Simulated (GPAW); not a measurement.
Planning a run of GPAW 26.7.0 on WS2 (Tungstenite). The input:

```python
import json
import numpy as np
from gpaw.mpi import world
from gpaw import GPAW

calc = GPAW('gs.gpw').fixed_density(kpts={'size': (6, 6, 2), 'gamma': True},
    parallel={'domain': 1, 'band': 1},
    txt='nscf.txt')
calc.diagonalize_full_hamiltonian(nbands=258)
calc.write('full.gpw', mode='all')
res = {}
kpts = calc.get_ibz_k_points()
res['kpts'] = kpts
res['eigenvalues'] = [calc.get_eigenvalues(kpt=k) for k in range(len(kpts))]
res['n_electrons'] = calc.get_number_of_electrons()

if world.rank == 0:
    with open('result.json', 'w') as f:
        json.dump(res, f, default=lambda x: x.tolist())
```

The database entry behind the starting cell differs from later determinations by our own check (an axis about 1.4 % long against later determinations), so it need not match the best structure at ambient conditions.

```sh
mpirun -n 4 gpaw python run.py
```

The stored states that it reads are on a 6×6×2 mesh. Symmetry: P6_3/mmc, No. 194, hexagonal system. The conventional cell has a = 3.180 Å, b = 3.180 Å, c = 12.500 Å, α = 90.00°, β = 90.00°, γ = 120.00°. W has 6 S at 2.41 Å nearest. Nearest to S lie 3 W at 2.41 Å. Farther neighbours and most contacts between anions are not listed.

**Question.** How long will it take on 4 MPI ranks of Intel Xeon 6975P-C (Granite Rapids), shared host, and how much memory?

It took 36 s; on shared hardware allow 18 s to 73 s. Peak host memory was 2.7 GiB.

[Paths, hosts, dates, memory and timing lines, banners, echoed tables and standing remarks are left out of the program output.]

[Logs are printed without paths, hosts, clocks, repeated set-up lines and the standing remarks that a program may print on its own settings, such as how far it seeks lower states.]

[Runs of the session that timed out or met a known fault of the program may be left out.]

[Hosts, paths, dates, database ids (printed as entryN), source tags and the programs' standing remarks are cut or masked in the printed files.]
